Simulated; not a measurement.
# AcClO (P4/nmm): V_Cl, q = 0

Aim: the structure, spin and electronic states of V_Cl in AcClO (P4/nmm) with charge 0. The model is a cell of 48 host atoms with 1 Cl taken out.

Program: an electronic-structure code. Level of theory: plane-wave PAW DFT, PBEsol and HSE06; relaxation and single points of a defect supercell. Results are calculated unless marked as measured.

## 1. Starting point

The cell holds 47 atoms: 16 Ac, 15 Cl and 16 O. Cell: a = 8.418 Å, b = 8.418 Å, c = 14.076 Å, α = 90.0°, β = 90.0°, γ = 90.0°. It derives from AcClO (space group P4/nmm). Nearest the centre at fractional (0.250, 0.500, 0.316): Ac14 at 3.18 Å, Ac1 at 3.26 Å, Ac13 at 3.26 Å, Ac24 at 3.26 Å, Ac36 at 3.26 Å, O22 at 3.34 Å, O12 at 3.34 Å, O23 at 3.34 Å.

As a file:

```xyz
47
Lattice="8.4178 0.0000 0.0000 0.0000 8.4178 0.0000 0.0000 0.0000 14.0759" Properties=species:S:1:pos:R:3 pbc="T T T"
Ac    0.0000    2.1044    5.7742
Ac    2.1044    0.0000    1.2638
Cl    2.1044    0.0000    4.4442
Cl    0.0000    2.1044    2.5938
O     0.0000    0.0000    0.0000
O     2.1044    2.1044    0.0000
Ac    0.0000    2.1044   12.8121
Ac    2.1044    0.0000    8.3017
Cl    2.1044    0.0000   11.4822
Cl    0.0000    2.1044    9.6317
O     0.0000    0.0000    7.0380
O     2.1044    2.1044    7.0380
Ac    0.0000    6.3133    5.7742
Ac    2.1044    4.2089    1.2638
Cl    0.0000    6.3133    2.5938
O     0.0000    4.2089    0.0000
O     2.1044    6.3133    0.0000
Ac    0.0000    6.3133   12.8121
Ac    2.1044    4.2089    8.3017
Cl    2.1044    4.2089   11.4822
Cl    0.0000    6.3133    9.6317
O     0.0000    4.2089    7.0380
O     2.1044    6.3133    7.0380
Ac    4.2089    2.1044    5.7742
Ac    6.3133    0.0000    1.2638
Cl    6.3133    0.0000    4.4442
Cl    4.2089    2.1044    2.5938
O     4.2089    0.0000    0.0000
O     6.3133    2.1044    0.0000
Ac    4.2089    2.1044   12.8121
Ac    6.3133    0.0000    8.3017
Cl    6.3133    0.0000   11.4822
Cl    4.2089    2.1044    9.6317
O     4.2089    0.0000    7.0380
O     6.3133    2.1044    7.0380
Ac    4.2089    6.3133    5.7742
Ac    6.3133    4.2089    1.2638
Cl    6.3133    4.2089    4.4442
Cl    4.2089    6.3133    2.5938
O     4.2089    4.2089    0.0000
O     6.3133    6.3133    0.0000
Ac    4.2089    6.3133   12.8121
Ac    6.3133    4.2089    8.3017
Cl    6.3133    4.2089   11.4822
Cl    4.2089    6.3133    9.6317
O     4.2089    4.2089    7.0380
O     6.3133    6.3133    7.0380
```

Screening for the image-charge correction: ε∞ = (4.22, 4.22, 4.09), ε0 = (15.22, 15.22, 10.58), from a response run on this crystal (DFPT, PBEsol) at that run's own cell.

The cell's shortest repeat is 8.4 Å.

The run is spin-polarised, with the moment locked to 1 μB.

## 2. Geometry, PBEsol

Each atom starts 0.05 Å or so off its site in a random direction: a symmetric start keeps its symmetry, and would miss off-centre moves and Jahn–Teller distortions. Forces are taken at one point at (¼, ¼, ¼). The electron count is odd, so at least one spin is unpaired; this run locks the moment at 1 μB.

File q0_M1.relax/input.yaml:

```yaml
crystal:
  lattice:
    - [4.20889852, 0.0, 0.0]
    - [0.0, 4.20889852, 0.0]
    - [0.0, 0.0, 7.03795424]
  atoms:
    - { symbol: Ac, position: [0.0, 0.5, 0.820434] }
    - { symbol: Ac, position: [0.5, 0.0, 0.179566] }
    - { symbol: Cl, position: [0.5, 0.0, 0.631462] }
    - { symbol: Cl, position: [0.0, 0.5, 0.368538] }
    - { symbol: O, position: [0.0, 0.0, 0.0] }
    - { symbol: O, position: [0.5, 0.5, 0.0] }
  supercell: [2, 2, 2]
  defects: [{ vacancy: 14 }]
basis:
  ecutwfc: 420
  xc_grid: 2
hamiltonian:
  xc: pbesol
  pseudopotentials:
    kind: paw
    paw: { Cl: "soft_1/Cl.paw", O: "soft_1/O.paw" }
    xc_functional: pbe
kpoints:
  mp_grid: { grid: [1, 1, 1], shift: [0.25, 0.25, 0.25] }
magnetization:
  spin_polarized: true
  initial_magnetization: 1
  spin_locking: { lock_magnetization: hard }
scf:
  occupations: { method: fixed }
  max_iter: 80
output:
  forces: true
  charged_corrections:
    epsilon: [4.22, 4.22, 4.09]
    static_epsilon: [15.22, 15.22, 10.58]
    defect_position: [0.25, 0.5, 0.315731]
relax:
  f_tol: 0.02
  max_steps: 60
  random_displacement: { amplitude: 0.05, seed: 9571 }
checkpoint:
  write: "../q0_M1.relax.run"
  compress: false
  write_wavefunctions: true
  write_every: 100000
```

Run with:

```sh
$ dft run input.yaml --threads 4 --pin off --max-ram 17899MiB --backend cpu --events-out ev --progress --plain --runs-dir out
```

Numbers of over 12 decimals in the logs are rounded to 6 here.

The log of the run:

```text
[... repeated set-up lines and file paths are left out, and long positions are rounded to six places ...]
Warning: basis.ecutwfc = 420 eV is below the records' recommended 590 eV, and the density's cutoff is lower with it unless basis.ecutrho_ratio is high enough to keep the records' density cutoff: compare with a run at a higher cutoff
Engine: dft, aarch64-unknown-linux-gnu
Pseudopotentials: kind: paw
Pseudopotential: Ac, paw, valence charge 21, recommended cutoff 590 eV (normal), Ac.paw
Pseudopotential: Cl, paw, valence charge 7, recommended cutoff 420 eV (normal), soft_1/Cl.paw
Pseudopotential: O, paw, valence charge 6, recommended cutoff 420 eV (normal), soft_1/O.paw
Functional definition: PBEsol
  exchange = pbesol_x
  correlation = pbesol_c
Crystal: 47 atoms, lattice volume = 997.409 Å³
Basis set: ecut = 420 eV, 19475 PW (Γ), exchange–correlation on 128×128×216 points (8 copies of the dense FFT grid, shifted against one another)
Bands: 323, of which v1, the nominal top of the filled ones, is band 269 counted from 1 (268 counted from 0)
Symmetry: 1 space group operations
k-points: 1
Non-local potential: Ac, projectors of the file, l = 0: 3, l = 1: 3, l = 2: 3, l = 3: 3
Non-local potential: Cl, projectors of the file, l = 0: 2, l = 1: 2, l = 2: 1
Non-local potential: O, projectors of the file, l = 0: 2, l = 1: 2, l = 2: 1
PAW form: soft (Blöchl's): semilocal exchange-correlation on the pseudo side does not see the compensation charge
PAW frozen core: Ac, regenerated for the run's functional, and the local potential with it (the file was generated under x = pbe(κ = 0.804, μ = 0.219515), c = pbe(β = 0.066725))
PAW frozen core: Cl, regenerated for the run's functional, and the local potential with it (the file was generated under x = pbe(κ = 0.804, μ = 0.219515), c = pbe(β = 0.066725))
PAW frozen core: O, regenerated for the run's functional, and the local potential with it (the file was generated under x = pbe(κ = 0.804, μ = 0.219515), c = pbe(β = 0.066725))
PAW one-centre angular grid: Ac, 590 points (default); XC on 64 Gauss nodes
PAW one-centre angular grid: Cl, 110 points (default); XC on 64 Gauss nodes
PAW one-centre angular grid: O, 110 points (default); XC on 64 Gauss nodes
Initial density: superposition of atomic densities (chi_scale 0.1, normalization cell, long waves kept (reshape's long-wave potential 0.35 eV rms))
Starting moments: Σ|m| = 1 μB on 47 of 47 sites
Initial wavefunctions: pseudopotential atomic-orbital guess
Functional: x = pbesol(κ = 0.804, μ = 0.123457), c = pbesol(β = 0.046)
SCF iter   1: F=—  HF=-278767.257587 eV  |F-HF|=—  |Δ(HF+E_count)|=         —  Δρ=3.58e-2 (↑3.58e-2 ↓3.57e-2)  dr2=1.29e2  dr2_m=3.46e-2  M=1.000 μB ∫|m|=1.049 μB  β_m=0.30  ethr=3.10e-3  ⟨swp⟩=9.0  Hψ=1976  notcnv=0  defer=100
preconditioner: auto → Resta (q_TF=auto, 2.461 Å⁻¹)  ε∞=4.0  [insulator: Δε(μ)=1.045 eV  Ē_g=12.666 eV  n_scr=262 (ndim 8)  ℏωp=21.8 eV  f_vac=0.015  ε∞_Penn≈4.0]
spin=Collinear: Resta preconditioning applied to the charge; magnetization (m = ρ↑ − ρ↓) channel mixes plain (no charge-response kernel on spin).
SCF iter   2: F=—  HF=-278742.689847 eV  |F-HF|=—  |Δ(HF+E_count)|=    2.46e1  Δρ=1.98e-2 (↑1.94e-2 ↓1.98e-2)  dr2=4.41e1  dr2_m=1.96e-2  M=1.000 μB ∫|m|=1.131 μB  β_m=0.49  ethr=3.10e-3  ⟨swp⟩=5.5  Hψ=1181  notcnv=0  defer=103
SCF iter   3: F=—  HF=-278728.825397 eV  |F-HF|=—  |Δ(HF+E_count)|=    1.39e1  Δρ=7.29e-3 (↑7.29e-3 ↓7.24e-3)  dr2=4.21e0  dr2_m=3.36e-3  M=1.000 μB ∫|m|=1.044 μB  β_m=0.64  ethr=3.10e-3  ⟨swp⟩=5.0  Hψ=1485  notcnv=0  defer=102
SCF iter   4: F=—  HF=-278727.285024 eV  |F-HF|=—  |Δ(HF+E_count)|=    1.54e0  Δρ=3.40e-3 (↑3.28e-3 ↓3.40e-3)  dr2=5.04e-1  dr2_m=3.96e-4  M=1.000 μB ∫|m|=1.024 μB  β_m=0.64  ethr=7.84e-4  ⟨swp⟩=4.5  Hψ=1023  notcnv=0  defer=105
SCF iter   5: F=—  HF=-278727.227647 eV  |F-HF|=—  |Δ(HF+E_count)|=   5.74e-2  Δρ=1.50e-3 (↑1.50e-3 ↓1.48e-3)  dr2=8.79e-2  dr2_m=1.13e-4  M=1.000 μB ∫|m|=1.019 μB  β_m=0.70  ethr=9.39e-5  ⟨swp⟩=3.5  Hψ=894  notcnv=0  defer=105
SCF iter   6: F=—  HF=-278727.233065 eV  |F-HF|=—  |Δ(HF+E_count)|=   5.42e-3  Δρ=3.60e-4 (↑3.60e-4 ↓3.53e-4)  dr2=5.30e-3  dr2_m=4.99e-6  M=1.000 μB ∫|m|=1.018 μB  β_m=0.80  ethr=1.64e-5  ⟨swp⟩=4.5  Hψ=1052  notcnv=0  defer=105
SCF iter   7: F=—  HF=-278727.237088 eV  |F-HF|=—  |Δ(HF+E_count)|=   4.02e-3  Δρ=1.95e-4 (↑1.95e-4 ↓1.92e-4)  dr2=1.37e-3  dr2_m=1.49e-6  M=1.000 μB ∫|m|=1.018 μB  β_m=0.73  ethr=9.88e-7  ⟨swp⟩=3.0  Hψ=948  notcnv=0  defer=105
SCF iter   8: F=—  HF=-278727.236962 eV  |F-HF|=—  |Δ(HF+E_count)|=   1.26e-4  Δρ=8.30e-5 (↑7.97e-5 ↓8.30e-5)  dr2=2.33e-4  dr2_m=5.92e-7  M=1.000 μB ∫|m|=1.018 μB  β_m=0.70  ethr=2.56e-7  ⟨swp⟩=2.5  Hψ=893  notcnv=0  defer=105
SCF iter   9: F=—  HF=-278727.236995 eV  |F-HF|=—  |Δ(HF+E_count)|=   3.34e-5  Δρ=1.83e-5 (↑1.82e-5 ↓1.83e-5)  dr2=1.50e-5  dr2_m=8.63e-8  M=1.000 μB ∫|m|=1.018 μB  β_m=0.85  ethr=4.34e-8  ⟨swp⟩=2.0  Hψ=892  notcnv=0  defer=105
SCF iter  10: F=-278727.237012 eV  HF=-278727.237012 eV  |F-HF|=6.87e-7  |Δ(HF+E_count)|=   1.73e-5  Δρ=7.79e-6 (↑7.57e-6 ↓7.79e-6)  dr2=2.24e-6  dr2_m=2.01e-9  M=1.000 μB ∫|m|=1.018 μB  ethr=1.86e-9  ⟨swp⟩=4.5  Hψ=1641  notcnv=0
SCF 1 converged in 10 iterations: F = -278727.237012 eV  dr2 = 2.24e-6
  greatest PAW one-centre occupation: 0.994 electrons in one spin orbital (limit 2), on the Ac atom at site 23 (counted from 0), in its partial waves of l = 2
relax step   1: F+E_penalty+E_count = -278727.23701181 eV  Δ(F+E_penalty+E_count) = +0.000e0 eV  max|allowed force component| = 9.067e-1 eV/Å  Δτ_max = 0.0000 Å  (10 SCF iters, dr2 threshold 1.00e-5 eV, accepted)
[... the SCF cycles and remarks between the steps are left out from here to the last step ...]
relax step   2: F+E_penalty+E_count = -278726.06210150 eV  Δ(F+E_penalty+E_count) = +1.175e0 eV  max|allowed force component| = 2.285e0 eV/Å  Δτ_max = 0.1799 Å  (7 SCF iters, dr2 threshold 5.14e-5 eV, rejected (line search))
relax step   3: F+E_penalty+E_count = -278727.70616095 eV  Δ(F+E_penalty+E_count) = -4.691e-1 eV  max|allowed force component| = 7.502e-2 eV/Å  Δτ_max = 0.0899 Å  (10 SCF iters, accepted)
relax step   4: F+E_penalty+E_count = -278727.71137455 eV  Δ(F+E_penalty+E_count) = -5.214e-3 eV  max|allowed force component| = 2.366e-2 eV/Å  Δτ_max = 0.0217 Å  (7 SCF iters, accepted)
SCF iter   1: F=—  HF=-278727.712056 eV  |F-HF|=—  |Δ(HF+E_count)|=         —  Δρ=9.09e-5 (↑9.09e-5 ↓9.02e-5)  dr2=3.54e-4  dr2_m=3.15e-7  M=1.000 μB ∫|m|=1.018 μB  β_m=0.30  ethr=3.29e-7  ⟨swp⟩=5.0  Hψ=1594  notcnv=0  defer=105
SCF iter   2: F=—  HF=-278727.711992 eV  |F-HF|=—  |Δ(HF+E_count)|=   6.39e-5  Δρ=6.18e-5 (↑6.18e-5 ↓6.10e-5)  dr2=1.38e-4  dr2_m=1.54e-7  M=1.000 μB ∫|m|=1.018 μB  β_m=0.56  ethr=6.59e-8  ⟨swp⟩=1.0  Hψ=718  notcnv=0  defer=105
SCF iter   3: F=—  HF=-278727.711991 eV  |F-HF|=—  |Δ(HF+E_count)|=   9.72e-7  Δρ=1.06e-5 (↑1.06e-5 ↓1.05e-5)  dr2=3.34e-6  dr2_m=4.43e-9  M=1.000 μB ∫|m|=1.018 μB  β_m=0.65  ethr=2.58e-8  ⟨swp⟩=2.0  Hψ=1083  notcnv=0  defer=102
SCF iter   4: F=—  HF=-278727.711742 eV  |F-HF|=—  |Δ(HF+E_count)|=   2.49e-4  Δρ=4.56e-6 (↑4.50e-6 ↓4.56e-6)  dr2=7.24e-7  dr2_m=4.96e-10  M=1.000 μB ∫|m|=1.018 μB  β_m=0.65  ethr=6.22e-10  ⟨swp⟩=2.0  Hψ=889  notcnv=0  defer=100
SCF iter   5: F=—  HF=-278727.711742 eV  |F-HF|=—  |Δ(HF+E_count)|=   5.65e-8  Δρ=1.83e-6 (↑1.83e-6 ↓1.80e-6)  dr2=1.13e-7  dr2_m=1.05e-10  M=1.000 μB ∫|m|=1.018 μB  β_m=0.61  ethr=1.35e-10  ⟨swp⟩=2.0  Hψ=889  notcnv=0  defer=100
SCF iter   6: F=-278727.711742 eV  HF=-278727.711742 eV  |F-HF|=3.43e-9  |Δ(HF+E_count)|=   8.15e-9  Δρ=5.75e-7 (↑5.75e-7 ↓5.72e-7)  dr2=1.19e-8  dr2_m=2.51e-11  M=1.000 μB ∫|m|=1.018 μB  ethr=1.86e-11  ⟨swp⟩=3.5  Hψ=1548  notcnv=0
SCF 5 converged in 6 iterations: F = -278727.711742 eV  dr2 = 1.19e-8
relax step   5: F+E_penalty+E_count = -278727.71174214 eV  Δ(F+E_penalty+E_count) = -3.676e-4 eV  max|allowed force component| = 3.708e-3 eV/Å  Δτ_max = 0.0044 Å  (6 SCF iters, accepted)
NSCF: frozen V_eff on 1 k-points
the band table was solved once a step of the walk had ended and its energy, with any forces and stress, was formed, with the checks that follow a solve (3144 applications of the Hamiltonian). They found nothing against the state; [...]
SCF converged after 6 iterations
Stability checked in part: among states of this total moment the steps that led to this state did not find it unstable. No probe was made; neither looks for a lower state of another moment (fixed_total_moment; see scf.lower_state_search)
Magnetization: 1.0000 μB (269.0000 up, 268.0000 down)
Absolute magnetization: 1.0182 μB (∫|ρ↑−ρ↓|, with the PAW one-centre terms)
Spin contamination: 0.0013 ħ² per cell (⟨S²⟩ above its minimum at these occupations)
Per-site moments (μB) at R_I (Å): [(0.012630, 1.011985), (0.000251002, 1.012099), (0.00149711, 1.308252), [... 44 left out ...]
Free energy (F): -278727.711742 eV
Harris-Foulkes:  -278727.711742 eV  (|F-HF|=3.43e-9)
Internal energy: -278727.711742 eV  (E = F + TS)
E sigma→0 (E₀):  -278727.711742 eV
Fermi energy:    12.588865 (↑ 12.588865, ↓ 9.142625) eV
--- Per-component energies (eV) ---
  E_band       = -9725.702133
  E_kinetic    = 11395.348296
  E_local      = -67787.182528  (includes V_loc(G=0)·N_el)
  E_nonlocal   = 11481.380070
  E_hartree    = 24868.340740
  E_xc         = -12585.498762
  E_vxc        = -6823.247646  (∫ρ·V_xc dr)
  E_paw        = -195792.846317  (= ΣΔE_a)
  E_vpaw       = -7729.885752  (= ΣTr[D̂ρ^β])
  E_aug_tail   = 1.205528  (compensation charges beyond the density's cutoff)
  E_ewald      = -50314.004802
  E_core_change = 5.546032  (= ΣΔE_core)
  E_smearing   = -0.000000  (= −TS)
  E_closure    = -0.000000  (closes the sum)
  Σ components = -278727.711742   (vs F -278727.711742, Δ=0.00e0)
--- Forces (eV/Å), atoms counted from 1 ---
  atom   1  Ac     0.00098840     0.00065448    -0.00103563
  atom   2  Ac     0.00014071    -0.00030704     0.00164794
  [... 1 atom left out ...]
  atom   4  Cl     0.00050855     0.00067957     0.00091222
  [... 7 atoms left out ...]
  atom  12  O     -0.00009070    -0.00033524     0.00036729
  atom  13  Ac    -0.00183461     0.00178618     0.00240471
  atom  14  Ac     0.00011156     0.00026705     0.00370825
  [... 7 atoms left out ...]
  atom  22  O     -0.00046159    -0.00003630     0.00106932
  atom  23  O      0.00020505     0.00047260     0.00078453
  atom  24  Ac     0.00188040    -0.00184776     0.00199676
  [... 11 atoms left out ...]
  atom  36  Ac    -0.00070855    -0.00039966    -0.00096225
  [... 9 atoms left out ...]
  atom  46  O      0.00028342     0.00040713     0.00116262
  [... 1 atom left out ...]
  max |Σ_I F_I| component: 2.56e-5 eV/Å
--- Band table (eV) ---
  k-point 0 ↑: bands = ["-61.7342", "-61.7229", "-61.7225", "-61.7223", [... 315 left out ...] "16.5544", "16.5576", "16.5979", "16.6297"]
  k-point 0 ↓: bands = ["-61.7286", "-61.7217", "-61.7203", "-61.7201", [... 315 left out ...] "16.5629", "16.5764", "16.6067", "16.6487"]
--- Relaxed structure (5 steps of the walk, 4 accepted, 0 SCFs on fresh bases) ---
  F+E_penalty+E_count = -278727.71174214 eV   max|allowed force component| = 3.708e-3 eV/Å
  atoms:
    - { symbol: Ac, position: [-6.203249134413356e-5, 0.249068, 0.409598] }
    - { symbol: Ac, position: [0.250138, -0.000732, 0.090274] }
    [... 1 atom left out ...]
    - { symbol: Cl, position: [0.002882, 0.252005, 0.185044] }
    [... 7 atoms left out ...]
    - { symbol: O, position: [0.250107, 0.249421, 0.499019] }
    - { symbol: Ac, position: [0.000424, 0.749042, 0.409402] }
    - { symbol: Ac, position: [0.250133, 0.499261, 0.091045] }
    [... 7 atoms left out ...]
    - { symbol: O, position: [0.000294, 0.499240, 0.499006] }
    - { symbol: O, position: [0.250186, 0.749138, 0.499037] }
    - { symbol: Ac, position: [0.499902, 0.249547, 0.409406] }
    [... 11 atoms left out ...]
    - { symbol: Ac, position: [0.500395, 0.749525, 0.409631] }
    [... 9 atoms left out ...]
    - { symbol: O, position: [0.500009, 0.499312, 0.499031] }
    [... 1 atom left out ...]
```

It took 3.7 min on 4 threads of Arm Neoverse V1, shared host; peak memory 4.2 GiB.

The steps of the relaxation:

```csv
step,energy less that of the first step (eV),largest force component (eV/Å)
1,0.0000,0.9067
2,1.1749,2.2852
3,-0.4691,0.0750
4,-0.4744,0.0237
5,-0.4747,0.0037
```

Relaxation step 2 was tried and not accepted.

The atoms that moved most (Å, from the sites as typed, ahead of the random displacement, the mean shift of all atoms taken out):

```csv
atom,dx,dy,dz,length
Cl27,-0.023,0.023,0.018,0.037
Cl15,0.023,-0.023,0.018,0.037
Cl39,-0.025,-0.025,0.011,0.036
Cl4,0.023,0.023,0.011,0.034
Ac14,0.000,0.000,0.018,0.018
Ac19,0.000,0.000,-0.016,0.016
Cl26,0.000,0.000,-0.016,0.016
O22,0.001,0.000,-0.014,0.014
```

The largest force component ends at 0.0037 eV/Å, within the tolerance of 0.02 eV/Å. The energy fell by 0.47 eV, counted from the randomly displaced start.

Neighbours of the ideal centre at the end:

```csv
atom,distance (Å)
Ac14,3.163
Ac13,3.248
Ac36,3.256
Ac24,3.257
Ac1,3.262
O23,3.325
O22,3.328
O46,3.330
O12,3.332
```

(Continued in part 2 of 3.)

[Logs are printed without paths, hosts, clocks, repeated set-up lines and the standing remarks that a program may print on its own settings, such as how far it seeks lower states.]

[Hosts, paths, dates, database ids (printed as entryN), source tags and the programs' standing remarks are cut or masked in the printed files.]

[A defect's name tells the site on which it was built; relaxed atoms can leave that site.]

[For some hosts the program warned that the k-mesh of the response run may be too coarse for force constants and the static dielectric constant; such warnings are not shown here.]
